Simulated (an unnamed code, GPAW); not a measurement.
# Accuracy in the optics of SrCu2S2 (model structure)

Aim: to see which settings the spectrum of SrCu2S2 (model structure) depends on. The cell was made here by substitution or stacking, whether or not such a phase is known. It was built so: All Ca replaced by Sr in the P-3m1 structure of CaCu2S2. The cell is first relaxed with the unnamed code.

Method: DFT, PBE, plane-wave PAW (GPAW data sets), scalar-relativistic, RPA, optical limit, in GPAW 26.7.0.

This is a report of a sequence of runs, with most program output left out.

## Step 1: The starting structure

The structure is trigonal, space group P-3m1 (No. 164). Conventional cell: a = 4.044 Å, b = 4.044 Å, c = 6.695 Å, α = 90.00°, β = 90.00°, γ = 120.00°. Nearest to Sr lie 6 S at 2.89 Å. Nearest to Cu lie 4 S at 2.48 Å. S has 4 Cu at 2.48 Å and 3 Sr at 2.89 Å nearest. All Ca replaced by Sr in the P-3m1 structure of CaCu2S2. Farther neighbours and most contacts between anions are not listed.

Structure file:

```cif
data_structure
_symmetry_space_group_name_H-M 'P 1'
_symmetry_Int_Tables_number 1
_cell_length_a 4.0437
_cell_length_b 4.0437
_cell_length_c 6.6946
_cell_angle_alpha 90.000
_cell_angle_beta 90.000
_cell_angle_gamma 120.000
_cell_volume 94.80
loop_
_atom_site_label
_atom_site_type_symbol
_atom_site_fract_x
_atom_site_fract_y
_atom_site_fract_z
_atom_site_occupancy
Sr1 Sr 0.00000 0.00000 0.00000 1
Cu2 Cu 0.66667 0.33333 0.62351 1
Cu3 Cu 0.33333 0.66667 0.37649 1
S4 S 0.66667 0.33333 0.25370 1
S5 S 0.33333 0.66667 0.74630 1
```

## Step 2: Relaxation

Spectra hang on bond lengths, so the cell is first brought to its minimum.

This step: DFT, PBE, plane-wave PAW, default files, scalar-relativistic, relaxation (unnamed code).

input.yaml

```yaml
crystal:
  lattice:
    - [4.0436522701, -2.9e-09, 0.0]
    - [-2.0218261325, 3.5019055914, 0.0]
    - [0.0, 0.0, 6.69460508]
  atoms:
    - { symbol: Sr, position: [0.0, 0.0, 0.0] }
    - { symbol: Cu, position: [0.6666666667, 0.3333333333, 0.62351] }
    - { symbol: Cu, position: [0.3333333333, 0.6666666667, 0.37649] }
    - { symbol: S, position: [0.6666666667, 0.3333333333, 0.2537] }
    - { symbol: S, position: [0.3333333333, 0.6666666667, 0.7463] }
kpoints:
  mp_grid: { grid: [6, 6, 4] }
scf:
  occupations: { method: fermi_dirac, width: 0.05 }
hamiltonian:
  xc: pbe
output:
  forces: true
  stress: true
relax:
  f_tol: 0.02
  max_steps: 50
  cell: {}
```

Launch:

```console
> dft run input.yaml --threads 1 --pin off --max-ram 4096MiB --backend cpu --events-out ev --progress --plain --runs-dir out
```

The job ended after 31 s (1 thread of Arm Neoverse V1, shared host; peak memory 0.39 GiB).

Step by step:

| step | energy less that of the first step (eV) | largest force component (eV/Å) | pressure (GPa) | volume (Å³) |
| --- | --- | --- | --- | --- |
| 1 | 0.0000 | 1.0700 | -0.47 | 94.80 |
| 2 | -0.0602 | 0.1848 | -3.17 | 99.29 |
| 3 | -0.1314 | 0.0669 | -0.71 | 95.21 |
| 4 | -0.1350 | 0.0463 | 0.09 | 94.14 |
| 5 | -0.1355 | 0.0353 | 0.07 | 94.16 |
| 6 | -0.1360 | 0.0081 | -0.01 | 94.22 |
| 7* | -0.1358 | 0.0080 | 0.00 | 94.22 |

Relaxation steps marked * repeat the geometry before them on a plane-wave basis chosen anew for their cell, so energy and pressure can jump there.

The run keeps the 12 symmetry operations that it works with, so distortions that break them were not tested.

| conventional cell, symmetrised | before | after | change |
| --- | --- | --- | --- |
| a (Å) | 4.044 | 4.005 | -1.0 % |
| b (Å) | 4.044 | 4.005 | -1.0 % |
| c (Å) | 6.695 | 6.783 | +1.3 % |
| volume (Å³/atom) | 18.96 | 18.84 | -0.6 % |

The atoms that moved most (Å, as changes of fractional coordinates times the final cell):

| atom | dx | dy | dz | length |
| --- | --- | --- | --- | --- |
| S4 | 0.000 | 0.000 | 0.126 | 0.126 |
| S5 | 0.000 | 0.000 | -0.126 | 0.126 |
| Cu2 | 0.000 | 0.000 | 0.018 | 0.018 |
| Cu3 | 0.000 | 0.000 | -0.018 | 0.018 |

Final coordinates:

```
Sr Cu S
1.0
     4.00478    0.00000    0.00000
    -2.00239    3.46824    0.00000
     0.00000    0.00000    6.78328
Sr Cu S
1 2 2
Direct
  0.00000 0.00000 0.00000
  0.66667 0.33333 0.62618
  0.33333 0.66667 0.37382
  0.66667 0.33333 0.27227
  0.33333 0.66667 0.72773
```

The relaxation ends with a largest force component of 0.0080 eV/Å and a pressure of 0.00 GPa.

## Step 3: Ground state

First the ground state: is it a metal or has it a gap?

This step: DFT, PBE, plane-wave PAW (GPAW data sets), scalar-relativistic, ground state (GPAW 26.7.0).

gs.py

```python
from ase import Atoms
from ase.dft.bandgap import bandgap
from gpaw import GPAW, PW, FermiDirac

atoms = Atoms(['Sr', 'Cu', 'Cu', 'S', 'S'],
              cell=[[4.004778614427, -0.000000002893, 0.000000000000],
                    [-2.002389304708, 3.468240018073, 0.000000000000],
                    [0.000000000000, 0.000000000000, 6.783279162400]],
              scaled_positions=[[1.000000000000, 1.000000000000, 0.000000000000],
                                [0.666666666667, 0.333333333333, 0.626182322700],
                                [0.333333333333, 0.666666666667, 0.373817677300],
                                [0.666666666667, 0.333333333333, 0.272274290800],
                                [0.333333333333, 0.666666666667, 0.727725709200]],
              pbc=[True, True, True])
atoms.calc = GPAW(mode=PW(400), xc='PBE', kpts={'size': (7, 7, 4), 'gamma': True},
                  occupations=FermiDirac(0.05), maxiter=150, txt='gs.txt')
print('energy (eV)', atoms.get_potential_energy())
print('Fermi level (eV)', atoms.calc.get_fermi_level())
print('valence electrons', atoms.calc.get_number_of_electrons())
print('gap (eV)', bandgap(atoms.calc, output=None)[0])
print('direct gap (eV)', bandgap(atoms.calc, direct=True, output=None)[0])
atoms.calc.write('gs.gpw')
```

Launch:

```console
> OMP_NUM_THREADS=1 python gs.py
```

Numbers from this step:

```
energy                 : -21.49 eV
Fermi energy           : 7.117 eV
gap on the k-mesh      : 0.8461 eV
direct gap on the mesh : 0.8461 eV
electrons              : 44
```

There is a gap, 0.85 eV on this mesh (points off the mesh can give less), so no carriers' term is needed.

## Step 4: Bands for the response

The response needs many more empty bands than the density does.

This step: DFT, PBE, plane-wave PAW (GPAW data sets), scalar-relativistic, bands at fixed density (GPAW 26.7.0).

nscf.py

```python
from ase.dft.bandgap import bandgap
from gpaw import GPAW, FermiDirac

calc = GPAW('gs.gpw').fixed_density(kpts={'size': (12, 12, 6), 'gamma': True}, nbands=60, convergence={'bands': 54},
                                    occupations=FermiDirac(0.001), txt='nscf.txt')
print('gap (eV)', bandgap(calc, output=None)[0])
print('direct gap (eV)', bandgap(calc, direct=True, output=None)[0])
print('top band over the Fermi level (eV)', min(calc.get_eigenvalues(kpt=k)[53] for k in range(len(calc.get_ibz_k_points()))) - calc.get_fermi_level())
calc.write('full.gpw', mode='all')
```

Launch:

```console
> OMP_NUM_THREADS=1 python nscf.py
```

## Step 5: Dielectric function, RPA

Transitions between filled and empty bands, summed over the zone, give the optical response, so mesh, band count and broadening shape it.

The induced potential is part of this response.

This step: DFT, PBE, plane-wave PAW (GPAW data sets), scalar-relativistic, RPA, optical limit (GPAW 26.7.0).

df.py

```python
from gpaw.response.df import DielectricFunction

df = DielectricFunction('full.gpw', frequencies={'type': 'nonlinear', 'domega0': 0.03, 'omega2': 8},
                        ecut=50,
                        eta=0.1,
                        nbands=54,
                        txt='df.txt')
for direction in ['x', 'z']:
    df.get_dielectric_function(xc='RPA', direction=direction, filename=f'df_{direction}.csv')
```

Launch:

```console
> OMP_NUM_THREADS=1 python df.py
```

This step gave:

| Property | Result |
| --- | --- |
| electronic dielectric constant ε∞, mean over x, y and z (by symmetry where fewer were run) | 8.154 |

The Im ε has structure finer than the step of the table below, so its rows give means over 0.5 eV, whole bins alone (the curve runs from 0 to 15.0 eV). Peaks (eV: height): E ∥ x 3.14: 7.56, 6.39: 6.48; E ∥ z 2.94: 9.37, 6.28: 6.10, 7.27: 6.14, 8.33: 5.23.

Sum at mesh points, not converged in k; values under the direct gap are tails of Lorentzian lines. Im ε against photon energy; means over each step:

| photon energy (eV) | E ∥ x | E ∥ z |
| --- | --- | --- |
| 0.5 | 0.200 | 0.111 |
| 1.0 | 0.848 | 0.647 |
| 1.5 | 1.72 | 1.63 |
| 2.0 | 2.58 | 2.38 |
| 2.5 | 5.83 | 6.43 |
| 3.0 | 6.99 | 8.75 |
| 3.5 | 6.81 | 6.24 |
| 4.0 | 6.01 | 5.31 |
| 4.5 | 5.62 | 5.29 |
| 5.0 | 5.08 | 4.85 |
| 5.5 | 4.99 | 4.82 |
| 6.0 | 6.30 | 5.63 |
| 6.5 | 6.15 | 5.59 |
| 7.0 | 6.05 | 5.45 |
| 7.5 | 5.25 | 4.67 |
| 8.0 | 4.92 | 4.80 |
| 8.5 | 4.27 | 4.88 |
| 9.0 | 3.56 | 3.90 |
| 9.5 | 3.04 | 3.30 |
| 10.0 | 2.54 | 2.73 |
| 10.5 | 2.07 | 2.18 |
| 11.0 | 1.88 | 1.98 |
| 11.5 | 1.58 | 1.77 |
| 12.0 | 1.41 | 1.66 |
| 12.5 | 1.32 | 1.50 |
| 13.0 | 1.17 | 1.34 |
| 13.5 | 1.06 | 1.22 |
| 14.0 | 0.853 | 1.04 |
| 14.5 | 0.698 | 0.952 |

## Step 6: Scissors of 1 eV

The gap is opened by hand; the transitions move up and the static response falls.

df.py: that of step 5 with these lines changed.

```diff
@@ -6,4 +6,5 @@
                         nbands=54,
+                        eshift=1,
                         txt='df.txt')
-for direction in ['x', 'z']:
+for direction in ['x']:
     df.get_dielectric_function(xc='RPA', direction=direction, filename=f'df_{direction}.csv')
```

Launch:

```console
> OMP_NUM_THREADS=1 python df.py
```

This step gave:

```
electronic dielectric constant ε∞ along x : 6.693
main peak of Im epsilon, first axis       : 4.148 eV
```

The runs together. Table of Im ε by photon energy; read off at these points:

| photon energy (eV) | base run | scissors of 1 eV |
| --- | --- | --- |
| 0.00 | 0 | 0 |
| 0.50 | 0.147 | 0.0290 |
| 1.00 | 0.603 | 0.0703 |
| 1.50 | 1.65 | 0.190 |
| 2.00 | 2.67 | 0.638 |
| 2.50 | 5.99 | 1.67 |
| 3.00 | 6.78 | 2.68 |
| 3.14 | 7.55 | 2.98 |
| 3.50 | 6.87 | 6.02 |
| 4.00 | 6.11 | 6.81 |
| 4.16 | 5.61 | 7.56 |
| 4.50 | 5.58 | 6.91 |
| 5.00 | 4.83 | 6.14 |
| 5.50 | 4.96 | 5.60 |
| 6.00 | 6.35 | 4.86 |
| 6.39 | 6.48 | 4.54 |
| 6.50 | 6.24 | 4.97 |
| 7.00 | 6.13 | 6.38 |
| 7.38 | 5.68 | 6.50 |
| 7.50 | 5.19 | 6.27 |
| 8.00 | 4.92 | 6.16 |
| 8.50 | 4.22 | 5.20 |
| 9.00 | 3.66 | 4.94 |
| 9.50 | 3.05 | 4.25 |
| 10.00 | 2.50 | 3.69 |
| 10.50 | 2.03 | 3.07 |
| 11.00 | 1.91 | 2.53 |
| 11.50 | 1.59 | 2.05 |
| 12.00 | 1.39 | 1.93 |
| 12.50 | 1.33 | 1.61 |
| 13.00 | 1.17 | 1.40 |
| 13.50 | 1.08 | 1.35 |
| 14.00 | 0.866 | 1.18 |
| 14.50 | 0.683 | 1.09 |

ε∞ along x goes from 8.19 to 6.69.

## Step 7: Local-field cutoff, 15 eV

The size of the dielectric matrix is changed.

df.py

```python
from gpaw.response.df import DielectricFunction

df = DielectricFunction('full.gpw', frequencies={'type': 'nonlinear', 'domega0': 0.03, 'omega2': 8},
                        ecut=15,
                        eta=0.1,
                        nbands=54,
                        txt='df.txt')
for direction in ['z']:
    df.get_dielectric_function(xc='RPA', direction=direction, filename=f'df_{direction}.csv')
```

Launch:

```console
> OMP_NUM_THREADS=1 python df.py
```

This step gave:

| Quantity | Value |
| --- | --- |
| electronic dielectric constant ε∞ along z | 8.532 |

The local-field cutoff is low, so local fields may not be converged.

The Im ε has structure finer than the step of the table below, so its rows give means over 0.5 eV, whole bins alone (the curve runs from 0 to 15.0 eV). Peaks (eV: height): base run 2.94: 9.37, 6.28: 6.10, 7.27: 6.14, 8.33: 5.23; local-field cutoff, 15 eV 2.94: 9.96, 6.28: 6.79, 7.21: 6.72, 8.15: 6.03.

The runs together. Im ε against photon energy; means over each step:

| photon energy (eV) | base run | local-field cutoff, 15 eV |
| --- | --- | --- |
| 0.5 | 0.111 | 0.115 |
| 1.0 | 0.647 | 0.658 |
| 1.5 | 1.63 | 1.67 |
| 2.0 | 2.38 | 2.48 |
| 2.5 | 6.43 | 6.92 |
| 3.0 | 8.75 | 9.23 |
| 3.5 | 6.24 | 6.37 |
| 4.0 | 5.31 | 5.42 |
| 4.5 | 5.29 | 5.45 |
| 5.0 | 4.85 | 4.91 |
| 5.5 | 4.82 | 4.88 |
| 6.0 | 5.63 | 6.19 |
| 6.5 | 5.59 | 6.21 |
| 7.0 | 5.45 | 6.11 |
| 7.5 | 4.67 | 5.00 |
| 8.0 | 4.80 | 5.60 |
| 8.5 | 4.88 | 5.33 |
| 9.0 | 3.90 | 4.23 |
| 9.5 | 3.30 | 3.74 |
| 10.0 | 2.73 | 3.10 |
| 10.5 | 2.18 | 2.54 |
| 11.0 | 1.98 | 2.27 |
| 11.5 | 1.77 | 2.09 |
| 12.0 | 1.66 | 2.05 |
| 12.5 | 1.50 | 1.90 |
| 13.0 | 1.34 | 1.62 |
| 13.5 | 1.22 | 1.44 |
| 14.0 | 1.04 | 1.23 |
| 14.5 | 0.952 | 1.22 |

ε∞ along z goes from 8.09 to 8.53.

## Step 8: Another setting tried

In this try the input is made faulty on purpose, to show what that does.

df.py

```python
from gpaw.response.df import DielectricFunction

df = DielectricFunction('full.gpw', frequencies={'type': 'nonlinear', 'domega0': 0.03, 'omega2': 8},
                        ecut=50,
                        eta=0.1,
                        nbands=114,
                        txt='df.txt')
for direction in ['x']:
    df.get_dielectric_function(xc='RPA', direction=direction, filename=f'df_{direction}.csv')
```

Launch:

```console
> OMP_NUM_THREADS=1 python df.py
```

The run ended with an error.

The fault put into the input: more bands than the ground-state file holds.

The cure is to go back to the base run's input.

## Step 9: Bootstrap kernel with scissors of 1.5 eV

The bootstrap kernel takes its long-range strength from the dielectric function itself, with no typed parameter.

This step: DFT, PBE, plane-wave PAW (GPAW data sets), scalar-relativistic, linear-response TDDFT with the bootstrap kernel, optical limit (GPAW 26.7.0).

df.py

```python
from gpaw.response.df import DielectricFunction

df = DielectricFunction('full.gpw', frequencies={'type': 'nonlinear', 'domega0': 0.03, 'omega2': 8},
                        ecut=50,
                        eta=0.1,
                        nbands=54,
                        eshift=1.5,
                        txt='df.txt')
for direction in ['x']:
    df.get_dielectric_function(xc='Bootstrap', direction=direction, filename=f'df_{direction}.csv')
```

Launch:

```console
> OMP_NUM_THREADS=1 python df.py
```

Numbers from this step:

| Quantity | Value |
| --- | --- |
| electronic dielectric constant ε∞ along x | 6.997 |
| main peak of Im epsilon, first axis | 4.162 eV |

The runs together. Table of Im ε by photon energy; read off at these points:

| photon energy (eV) | base run | bootstrap kernel with scissors of 1.5 eV |
| --- | --- | --- |
| 0.00 | 0 | 0 |
| 0.50 | 0.147 | 0.0254 |
| 1.00 | 0.603 | 0.0571 |
| 1.50 | 1.65 | 0.110 |
| 2.00 | 2.67 | 0.281 |
| 2.50 | 5.99 | 0.926 |
| 3.00 | 6.78 | 2.48 |
| 3.14 | 7.55 | 2.52 |
| 3.50 | 6.87 | 4.24 |
| 4.00 | 6.11 | 9.20 |
| 4.16 | 5.61 | 9.98 |
| 4.50 | 5.58 | 9.04 |
| 5.00 | 4.83 | 8.01 |
| 5.50 | 4.96 | 6.73 |
| 6.00 | 6.35 | 6.25 |
| 6.39 | 6.48 | 5.73 |
| 6.50 | 6.24 | 5.13 |
| 7.00 | 6.13 | 5.60 |
| 7.50 | 5.19 | 6.81 |
| 8.00 | 4.92 | 6.21 |
| 8.50 | 4.22 | 6.02 |
| 9.00 | 3.66 | 4.75 |
| 9.50 | 3.05 | 4.59 |
| 10.00 | 2.50 | 3.82 |
| 10.50 | 2.03 | 3.31 |
| 11.00 | 1.91 | 2.76 |
| 11.50 | 1.59 | 2.27 |
| 12.00 | 1.39 | 1.86 |
| 12.50 | 1.33 | 1.76 |
| 13.00 | 1.17 | 1.48 |
| 13.50 | 1.08 | 1.30 |
| 14.00 | 0.866 | 1.25 |
| 14.50 | 0.683 | 1.11 |

ε∞ along x goes from 8.19 to 7.00. Kernel and scissors change together here, so their effects are mixed.

## Step 10: Broadening, 0.3 eV

Only the lines' width or shape changes, not the transitions.

This step: DFT, PBE, plane-wave PAW (GPAW data sets), scalar-relativistic, RPA, optical limit (GPAW 26.7.0).

df.py

```python
from gpaw.response.df import DielectricFunction

df = DielectricFunction('full.gpw', frequencies={'type': 'nonlinear', 'domega0': 0.03, 'omega2': 8},
                        ecut=50,
                        eta=0.3,
                        nbands=54,
                        txt='df.txt')
for direction in ['x']:
    df.get_dielectric_function(xc='RPA', direction=direction, filename=f'df_{direction}.csv')
```

Launch:

```console
> OMP_NUM_THREADS=1 python df.py
```

This step gave:

| Item | Value |
| --- | --- |
| electronic dielectric constant ε∞ along x | 8.109 |

The runs together. The Im ε by photon energy; read off at these points:

| photon energy (eV) | base run | broadening, 0.3 eV |
| --- | --- | --- |
| 0.00 | 0 | 0 |
| 0.50 | 0.147 | 0.344 |
| 1.00 | 0.603 | 0.956 |
| 1.50 | 1.65 | 1.77 |
| 2.00 | 2.67 | 2.84 |
| 2.50 | 5.99 | 5.12 |
| 3.00 | 6.78 | 6.20 |
| 3.14 | 7.55 | 6.34 |
| 3.22 | 7.24 | 6.37 |
| 3.50 | 6.87 | 6.25 |
| 4.00 | 6.11 | 5.76 |
| 4.50 | 5.58 | 5.42 |
| 5.00 | 4.83 | 5.04 |
| 5.50 | 4.96 | 5.06 |
| 6.00 | 6.35 | 5.84 |
| 6.39 | 6.48 | 5.90 |
| 6.50 | 6.24 | 5.83 |
| 7.00 | 6.13 | 5.67 |
| 7.50 | 5.19 | 5.09 |
| 8.00 | 4.92 | 4.68 |
| 8.50 | 4.22 | 4.14 |
| 9.00 | 3.66 | 3.53 |
| 9.50 | 3.05 | 3.02 |
| 10.00 | 2.50 | 2.55 |
| 10.50 | 2.03 | 2.14 |
| 11.00 | 1.91 | 1.90 |
| 11.50 | 1.59 | 1.63 |
| 12.00 | 1.39 | 1.46 |
| 12.50 | 1.33 | 1.34 |
| 13.00 | 1.17 | 1.20 |
| 13.50 | 1.08 | 1.07 |
| 14.00 | 0.866 | 0.900 |
| 14.50 | 0.683 | 0.764 |

ε∞ along x goes from 8.19 to 8.11.

## Step 11: Result

Missteps, static runs and runs along another axis are left out of this table.

The series side by side:

| no. | run | electronic dielectric constant ε∞ along x |
| --- | --- | --- |
| 1 | dielectric function, RPA | 8.185 |
| 2 | scissors of 1 eV | 6.693 |
| 3 | bootstrap kernel with scissors of 1.5 eV | 6.997 |
| 4 | broadening, 0.3 eV | 8.109 |

## Step 12: Results

| Quantity | Value |
| --- | --- |
| electronic dielectric constant ε∞, mean over x, y and z (by symmetry where fewer were run) (RPA) | 8.15 |

**Reading.** ε∞, missteps apart, moves most in “scissors of 1 eV, E ∥ x” (-18 %), “bootstrap kernel with scissors of 1.5 eV, E ∥ x” (-15 %) and “local-field cutoff, 15 eV, E ∥ z” (+5 %). It changes by under 1 % in “broadening, 0.3 eV, E ∥ x”. On the mesh the gap is 0.85 eV and the least direct gap 0.85 eV. Across the runs of step 11 the electronic dielectric constant ε∞ along x runs from 6.69 (scissors of 1 eV) to 8.19 (dielectric function, RPA). In the base spectrum excitons and phonon-assisted transitions are missing; PBE gaps are as a rule too small, which pulls the onset down and ε∞ up. Long-range and bootstrap kernels model the attraction of electron and hole only roughly. In this version of GPAW the matrix elements of the optical limit are incomplete, which can lower ε − 1 by up to a tenth where first-row anions or d states rule, and shift it by more in d metals. In the base run the sum runs over mesh points 0.15 Å⁻¹ apart with no interpolation, so peaks are partly noise of the mesh; over so small a direct gap single mesh points weigh heavily, so ε∞, n and their changes from run to run can be far off.

[Machine, clock and banner lines and Python warnings are left out of the logs.]

[Logs are printed without paths, hosts, clocks, repeated set-up lines and the standing remarks that a program may print on its own settings, such as how far it seeks lower states.]

[Hosts, paths, dates, database ids (printed as entryN), source tags and the programs' standing remarks are cut or masked in the printed files.]
